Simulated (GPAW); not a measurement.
# Optical spectrum of SnTe, level by level

Settings are changed, step by step, from a base run on SnTe. The cell comes from an older database entry, whose edges can differ from later determinations, mostly by under a per cent.

Method: DFT, PBE, plane-wave PAW (GPAW data sets), scalar-relativistic, RPA, optical limit, in GPAW 26.7.0.

The database entry behind the starting cell differs from later determinations by our own check (about 0.3 % short), so it need not match the best structure at ambient conditions.

### 1. Set-up

The structure is cubic, space group Fm-3m (No. 225). The conventional cell has a = 6.302 Å, b = 6.302 Å, c = 6.302 Å, α = 90.00°, β = 90.00°, γ = 90.00°. Nearest to Te lie 6 Sn at 3.15 Å. Nearest to Sn lie 6 Te at 3.15 Å. Farther neighbours and most contacts between anions are not listed.

### 2. Ground state

The self-consistent density comes first; it also tells whether there is a gap, which decides the occupations and the need for a Drude term.

This step: DFT, PBE, plane-wave PAW (GPAW data sets), scalar-relativistic, ground state (GPAW 26.7.0).

Contents of gs.py:

```python
from ase import Atoms
from ase.dft.bandgap import bandgap
from gpaw import GPAW, PW, FermiDirac

atoms = Atoms(['Te', 'Sn'],
              cell=[[0.000000000000, 3.150850000000, 3.150850000000],
                    [3.150850000000, 0.000000000000, 3.150850000000],
                    [3.150850000000, 3.150850000000, 0.000000000000]],
              scaled_positions=[[0.500000000000, 0.500000000000, 0.500000000000],
                                [0.000000000000, 0.000000000000, 0.000000000000]],
              pbc=[True, True, True])
atoms.calc = GPAW(mode=PW(500), xc='PBE', kpts={'size': (6, 6, 6), 'gamma': True},
                  occupations=FermiDirac(0.05), maxiter=150, txt='gs.txt')
print('energy (eV)', atoms.get_potential_energy())
print('Fermi level (eV)', atoms.calc.get_fermi_level())
print('valence electrons', atoms.calc.get_number_of_electrons())
print('gap (eV)', bandgap(atoms.calc, output=None)[0])
print('direct gap (eV)', bandgap(atoms.calc, direct=True, output=None)[0])
atoms.calc.write('gs.gpw')
```

The run is started by

```sh
OMP_NUM_THREADS=1 python gs.py
```

Numbers of over 12 decimals in the logs are rounded to 6 here.

Output:

```text
__  _  _
 | _ |_)|_||  |
 |__||  | ||/\| - 26.7.0

Versions:
  Python: 3.12.14
  ASE:    3.29.0
  Numpy:  2.5.5
  Scipy:  1.18.1
  Libxc:  7.0.0

Input parameters:
  mode=PW(ecut=500.0),
  kpts=MonkhorstPack(size=(6, 6, 6), gamma=True),
  maxiter=150,
  occupations=Occupations(name='fermi-dirac', width=0.05, fixmagmom=False),
  xc=XC(name='PBE')

Diagonalizing LCAO Hamiltonian
Converting LCAO to pw mode

[...]
|          2 |       -15.431 |     2.000 |
|          3 |       -15.431 |     2.000 |
[...]
|         11 |         9.802 |     0.000 |
|         12 |         9.802 |     0.000 |

Gap: 0.107 eV
Transition (v -> c):
  (s=0, k=15, n=9, [0.50, 0.50, 0.50]) -> (s=0, k=15, n=10, [0.50, 0.50, 0.50])
No difference between direct/indirect transitions

--- standard output ---
energy (eV) -7.801258
Fermi level (eV) 6.520670
valence electrons 20.0
gap (eV) 0.106524
direct gap (eV) 0.106524
[key lines of the parts left out:]
Converged in 8 steps
Free energy:      -7.802350
dipole moment: (-21.373445, -21.373445, -21.373445)  # |e|*Ang
```

Run time: 6 s. Hardware: 1 thread of Arm Neoverse V2, shared host; peak memory 0.14 GiB.

Numbers from this step:

- energy: -7.801 eV
- Fermi energy: 6.521 eV
- electrons: 20

The gap, 0.11 eV, is so small that the occupations stay smeared, and the carriers that the smearing makes get a Drude term.

### 3. Bands for the response

The response needs many more empty bands than the density does.

This step: DFT, PBE, plane-wave PAW (GPAW data sets), scalar-relativistic, bands at fixed density (GPAW 26.7.0).

Contents of nscf.py:

```python
from ase.dft.bandgap import bandgap
from gpaw import GPAW, FermiDirac

calc = GPAW('gs.gpw').fixed_density(kpts={'size': (10, 10, 10), 'gamma': True}, nbands=47, convergence={'bands': 41},
                                    occupations=FermiDirac(0.05), txt='nscf.txt')
print('gap (eV)', bandgap(calc, output=None)[0])
print('direct gap (eV)', bandgap(calc, direct=True, output=None)[0])
print('top band over the Fermi level (eV)', min(calc.get_eigenvalues(kpt=k)[40] for k in range(len(calc.get_ibz_k_points()))) - calc.get_fermi_level())
calc.write('full.gpw', mode='all')
```

The run is started by

```sh
OMP_NUM_THREADS=1 python nscf.py
```

Output:

```text
Diagonalizing LCAO Hamiltonian
Converting LCAO to pw mode
convergence criteria:
- Maximum integral of absolute [eigenst]ate change: 4e-08 eV^2 / valence electron
maximum number of iterations: 150

SCF iterations
|iter     |      energy | eigst |  dens |
|iter:   1||             | +3.70 |       |
|iter:   2||             | +2.30 |       |
|iter:   3||             | +1.41 |       |
[...]
|iter:  13||             | -6.65 |       |
|iter:  14||             | -7.26 |       |
|iter:  15||             | -7.76c|       |
SCF steps: 15
  __  _  _
 | _ |_)|_||  |
 |__||  | ||/\| - 26.7.0

Versions:
  Python: 3.12.14
  ASE:    3.29.0
  Numpy:  2.5.5
  Scipy:  1.18.1
  Libxc:  7.0.0

Input parameters:
  mode=PW(ecut=500.0),
  convergence={'bands': 41},
  gpts=array([24, 24, 24]),
  kpts=MonkhorstPack(size=(10, 10, 10), gamma=True),
  maxiter=150,
  nbands=47,
  occupations=Occupations(name='fermi-dirac', width=0.05, fixmagmom=False),
  parallel={},
  xc=XC(name='PBE')

--- standard output ---
gap (eV) 0.106524
direct gap (eV) 0.106524
top band over the Fermi level (eV) 27.641712
```

Wall time 80 s (1 thread); peak memory 0.22 GiB.

### 4. Dielectric function, RPA

Transitions between filled and empty bands, summed over the zone, give the optical response, so mesh, band count and broadening shape it.

The induced potential is part of this response.

This step: DFT, PBE, plane-wave PAW (GPAW data sets), scalar-relativistic, RPA, optical limit (GPAW 26.7.0).

Contents of df.py:

```python
from gpaw.response.df import DielectricFunction

df = DielectricFunction('full.gpw', frequencies={'type': 'nonlinear', 'domega0': 0.03, 'omega2': 8},
                        ecut=60,
                        eta=0.1,
                        nbands=41,
                        rate=0.1,
                        txt='df.txt')
for direction in ['x']:
    df.get_dielectric_function(xc='RPA', direction=direction, filename=f'df_{direction}.csv')
```

The run is started by

```sh
OMP_NUM_THREADS=1 python df.py
```

Output:

```text
Using integrator: PointIntegrator
NonLinearFrequencyDescriptor(from 0.000 to 53.065 eV, 473 points)
Nonperiodic BCs:  [False False False]
Using integrator: PointIntegrator
NonLinearFrequencyDescriptor(from 0.000 to 53.065 eV, 473 points)
Nonperiodic BCs:  [False False False]
Using integrator: PointIntegrator

Calculating chi0 body with:
    Ground state adapter containing:
    Number of spins: 1
    Number of kpoints: 1000
    Number of irreducible kpoints: 47
    Number of completely occupied states: 9
    Number of partially occupied states: 13

[...]
Integral kind: spectral function wings

Calculating drude chi0 with:
    Number of frequency points:473
    Plasma frequency decay rate: 0.1 eV

    Ground state adapter containing:
    Number of spins: 1
    Number of kpoints: 1000
    Number of irreducible kpoints: 47
    Number of completely occupied states: 9
    Number of partially occupied states: 13

Symmetries of q_c:
    Direct symmetries (Uq -> q): 48
    Indirect symmetries (TUq -> q): 0
In total 48 allowed symmetries.

47 groups of equivalent kpoints. 95.3% reduction.

Integral kind: intraband
Plasma frequency:
[[0.13-0.j 0.  +0.j 0.  +0.j]
 [0.  +0.j 0.13-0.j 0.  +0.j]
 [0.  +0.j 0.  +0.j 0.13-0.j]]
```

Elapsed: 14 s, on 1 thread; peak memory 0.3 GiB.

This step gave:

* centre of weight of the strongest loss peak in the window: 14.76 eV

The Im ε, E ∥ x has structure finer than the step of the table below, so its rows give means over 1 eV, whole bins alone (the curve runs from 0.305 to 21.9 eV). Peaks (eV: height): 0.9: 80.5, 1.7: 93.9.

Sum at mesh points, not converged in k. Table of Im ε, E ∥ x by photon energy; means over each step:

```tsv
photon energy (eV)	Im ε, E ∥ x
1	49.3
2	46.6
3	11.8
4	3.50
5	2.64
6	3.92
7	3.62
8	2.02
9	1.47
10	1.04
11	0.785
12	0.587
13	0.502
14	0.333
15	0.284
16	0.279
17	0.324
18	0.240
19	0.207
20	0.184
21	0.167
```

### 5. ALDA kernel

The adiabatic LDA kernel adds short-range exchange and correlation to the response; in crystals it binds no excitons.

This step: DFT, PBE, plane-wave PAW (GPAW data sets), scalar-relativistic, linear-response TDDFT with the ALDA kernel, optical limit (GPAW 26.7.0).

df.py, as its differences from that of step 4:

```diff
@@ -9,2 +9,2 @@
 for direction in ['x']:
-    df.get_dielectric_function(xc='RPA', direction=direction, filename=f'df_{direction}.csv')
+    df.get_dielectric_function(xc='ALDA', direction=direction, filename=f'df_{direction}.csv')
```

The run is started by

```sh
OMP_NUM_THREADS=1 python df.py
```

Output:

```text
Using integrator: PointIntegrator
NonLinearFrequencyDescriptor(from 0.000 to 53.065 eV, 473 points)
Nonperiodic BCs:  [False False False]
Using integrator: PointIntegrator
NonLinearFrequencyDescriptor(from 0.000 to 53.065 eV, 473 points)
Nonperiodic BCs:  [False False False]
Using integrator: PointIntegrator

Calculating chi0 body with:
    Ground state adapter containing:
    Number of spins: 1
    Number of kpoints: 1000
    Number of irreducible kpoints: 47
    Number of completely occupied states: 9
    Number of partially occupied states: 13

[...]
Integral kind: spectral function wings

Calculating drude chi0 with:
    Number of frequency points:473
    Plasma frequency decay rate: 0.1 eV

    Ground state adapter containing:
    Number of spins: 1
    Number of kpoints: 1000
    Number of irreducible kpoints: 47
    Number of completely occupied states: 9
    Number of partially occupied states: 13

Symmetries of q_c:
    Direct symmetries (Uq -> q): 48
    Indirect symmetries (TUq -> q): 0
In total 48 allowed symmetries.

47 groups of equivalent kpoints. 95.3% reduction.

Integral kind: intraband
Plasma frequency:
[[0.13-0.j 0.  +0.j 0.  +0.j]
 [0.  +0.j 0.13-0.j 0.  +0.j]
 [0.  +0.j 0.  +0.j 0.13-0.j]]
```

It took 16 s on 1 thread; peak memory 0.77 GiB.

Read-outs, printed or worked out from the files:

| Item | Value |
| --- | --- |
| centre of weight of the strongest loss peak in the window | 14.84 eV |

The Im ε has structure finer than the step of the table below, so its rows give means over 0.5 eV, whole bins alone (the curve runs from 0.305 to 21.9 eV). Peaks (eV: height): base run 0.91: 80.5, 1.70: 93.9; ALDA kernel 0.91: 83.1, 1.70: 97.7.

The runs together. Table of Im ε by photon energy; means over each step:

```tsv
photon energy (eV)	base run	ALDA kernel
1.0	57.5	59.4
1.5	62.7	66.4
2.0	42.8	42.2
2.5	18.9	18.9
3.0	11.8	11.8
3.5	6.38	6.19
4.0	3.89	3.77
4.5	2.32	2.34
5.0	2.38	2.52
5.5	3.82	4.27
6.0	3.85	4.24
6.5	4.04	4.45
7.0	3.66	3.77
7.5	2.69	2.76
8.0	1.94	1.90
8.5	1.65	1.74
9.0	1.41	1.42
9.5	1.22	1.24
10.0	0.997	1.01
10.5	0.962	0.948
11.0	0.716	0.714
11.5	0.744	0.720
12.0	0.581	0.558
12.5	0.493	0.480
13.0	0.560	0.525
13.5	0.394	0.375
14.0	0.316	0.304
14.5	0.320	0.317
15.0	0.274	0.275
15.5	0.270	0.277
16.0	0.278	0.288
16.5	0.292	0.302
17.0	0.370	0.353
17.5	0.240	0.228
18.0	0.240	0.233
18.5	0.242	0.219
19.0	0.202	0.189
19.5	0.202	0.190
20.0	0.181	0.169
20.5	0.173	0.163
21.0	0.162	0.153
21.5	0.170	0.156
```

The centre of weight of the strongest loss peak stays at 14.8 eV, at about the same cost with the bands' step included (this step alone took 16 s, against 14 s).

### 6. What came out

```yaml
centre_of_weight_of_the_strongest_loss_peak_in_the_window_first_axis: 14.8 eV
```

In words: The centre of weight of the loss peak changes by under 1 % in “ALDA kernel”. The carriers' damping of 0.1 eV is typed, not computed; it shapes the response at the lowest energies. Spin-orbit coupling is left out although heavy atoms are present. The gap is so small that the smearing puts carriers across it; at a true gap they would be absent, and excitons are missing too. GPAW's carrier term has the form −ωp²/(ω + i·rate)², which damps like twice the rate and fails at low energy, so the curves leave the lowest energies out. In the base run the sum runs over mesh points 0.17 Å⁻¹ apart with no interpolation, so peaks are partly noise of the mesh, and the Drude plasma energy, a sum over the Fermi surface, isn't converged.

[Machine, clock and banner lines and Python warnings are left out of the logs.]

[Logs are printed without paths, hosts, clocks, repeated set-up lines and the standing remarks that a program may print on its own settings, such as how far it seeks lower states.]

[Hosts, paths, dates, database ids (printed as entryN), source tags and the programs' standing remarks are cut or masked in the printed files.]
